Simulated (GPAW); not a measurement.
Entries from a set of simulations; values are calculated unless marked as measured.

```
How the form of the self-energy moves the gap of PbSe (Fmm2)
1.0
     0.00000   12.00080    3.12544
     3.11815    0.00000    3.12544
     3.11815   12.00080    0.00000
Pb Se
2 2
Direct
  0.19073 0.80527 0.19473
  0.80527 0.19073 0.80927
  0.67442 0.29558 0.70442
  0.29558 0.67442 0.32558
# method: DFT, LDA, plane waves, PAW (and 3 further levels or steps)
# program: GPAW 26.7.0
# settings of one run: cutoff 450 eV, GPAW PAW setups 1.2.1 data release, 2×2×2 k-mesh, nbands 390
# cost: 5 runs, 7.3 min in all on 4 MPI ranks of Intel Xeon 6975P-C (Granite Rapids), shared host (the runs of this entry)
# notes: The cell and positions are those that the Materials Project relaxed with its own functionals (PBE, PBE+U or r2SCAN), kept fixed. This is not the form that PbSe usually takes at ambient conditions. Limits: no spin-orbit coupling. Bands and cutoff are finite, so the gap is not at the basis limit. The miss can reach some tenths of an eV and take either sign; the mesh is an error of its own. The 2×2×2 mesh is coarse for this cell, which bears on the long-range parts of exchange and screening. Mesh or cutoff lie under what a gap needs, so these runs test behaviour and cost; their gaps are not to be quoted.
# G0W0, Godby-Needs plasmon pole: 2.839 eV
# one-shot HSE06: 2.254 eV
# one-shot PBE0: 2.929 eV
# G0W0, full frequency, Hilbert transform: 2.800 eV
# known limits: not at the basis limit; no spin-orbit coupling; coarse k mesh
```

[Paths, hosts, dates, memory and timing lines, banners, echoed tables and standing remarks are left out of the program output.]

[Logs are printed without paths, hosts, clocks, repeated set-up lines and the standing remarks that a program may print on its own settings, such as how far it seeks lower states.]

[Runs of the session that timed out or met a known fault of the program may be left out.]

[Hosts, paths, dates, database ids (printed as entryN), source tags and the programs' standing remarks are cut or masked in the printed files.]
